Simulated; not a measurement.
## TaN (P-62m): pressure against volume, fitted and tested on a withheld row

System: TaN (P-62m), 3 N and 3 Ta in the cell. From the study “TaN (P-62m): zone-centre modes under pressure”.

Method: DFT LDA, scalar-relativistic, plane waves, PAW; PAW set soft_1. Settings shared by all rows: cutoff 420 eV. Spin-orbit coupling is left out, which can matter for the heavy elements here. The PAW files were made for PBE; the program adapts parts of them to the functional of the run, but their partial waves stay those of PBE, an approximation that was not tested in this session. Only the zone centre was solved, so an instability at another wavevector cannot show here.

Each row is one cell with its response, relaxed at fixed volume as far as symmetry leaves anything free; energies are extrapolated to zero smearing, and E0 is that at rest; shape and atoms are relaxed in each cell where symmetry leaves them free; all runs use 9×9×12 k points and Methfessel-Paxton smearing of 0.2 eV.

Computed values, one withheld:

```
volume (Å³/atom)  pressure (GPa)
             9.9           45.38
           10.12           34.29
           10.34           24.32
           10.56           15.34
           10.78            7.27
           10.89            3.54
              11            0.00
           11.22           -6.54
           11.44          -12.42
           11.66               ?
```

Q: Fit the rows given and predict the pressure at volume = 11.66 Å³/atom.

**Law.** The bulk modulus is B = −dP/d ln V, and it changes with volume, so the pressure is fitted as a parabola in u = ln(V/10.89). In symbols, P = c0 + c1 u + c2 u², with pressure in GPa.

**Fit.** Least squares on 9 rows gives c0 = 3.4902, c1 = -361.383 and c2 = 811.042.

```
volume (Å³/atom)          u  computed      fit  computed − fit
             9.9   -0.09531     45.38   45.301           0.079
           10.12  -0.073331     34.29   34.352          -0.062
           10.34  -0.051825     24.32   24.397          -0.077
           10.56  -0.030772     15.34   15.379          -0.039
           10.78  -0.010152      7.27    7.243           0.027
           10.89          0      3.54    3.490           0.050
              11    0.01005      0.00   -0.060           0.060
           11.22   0.029853     -6.54   -6.575           0.035
           11.44   0.049271    -12.42  -12.347          -0.073
```

At V = 10.89, where u = 0, the slope gives B = −dP/d ln V = 361 GPa. The fit crosses zero pressure at u = 0.00988, V = 11 Å³/atom.

**Prediction.** At volume = 11.66 Å³/atom, u = 0.068319, so the law predicts -17.414 GPa. The computed value is -17.71 GPa, 0.296 below the prediction (1.7 % of it). The row lies beyond the fitted rows, so this is an extrapolation. The miss is 5.1 times the rms residual of the fit, 0.059.

Measured cost of this study's runs, whether or not they are used above (LDA, TaN, 6 atoms, cutoff 420 eV), all on 4 threads of Arm Neoverse V2, shared host:

| run | k-mesh | runs | wall time |
| --- | --- | --- | --- |
| cell relaxation | 6×6×6 | 1 | 7.7 s |
| cell relaxation | 9×9×12 | 11 | 16 to 30 s each |
| DFPT phonons | 9×9×12 | 10 | 1.8 to 2.3 min each |

[Logs are printed without paths, hosts, clocks, repeated set-up lines and the standing remarks that a program may print on its own settings, such as how far it seeks lower states.]

[Hosts, paths, dates, database ids (printed as entryN), source tags and the programs' standing remarks are cut or masked in the printed files.]
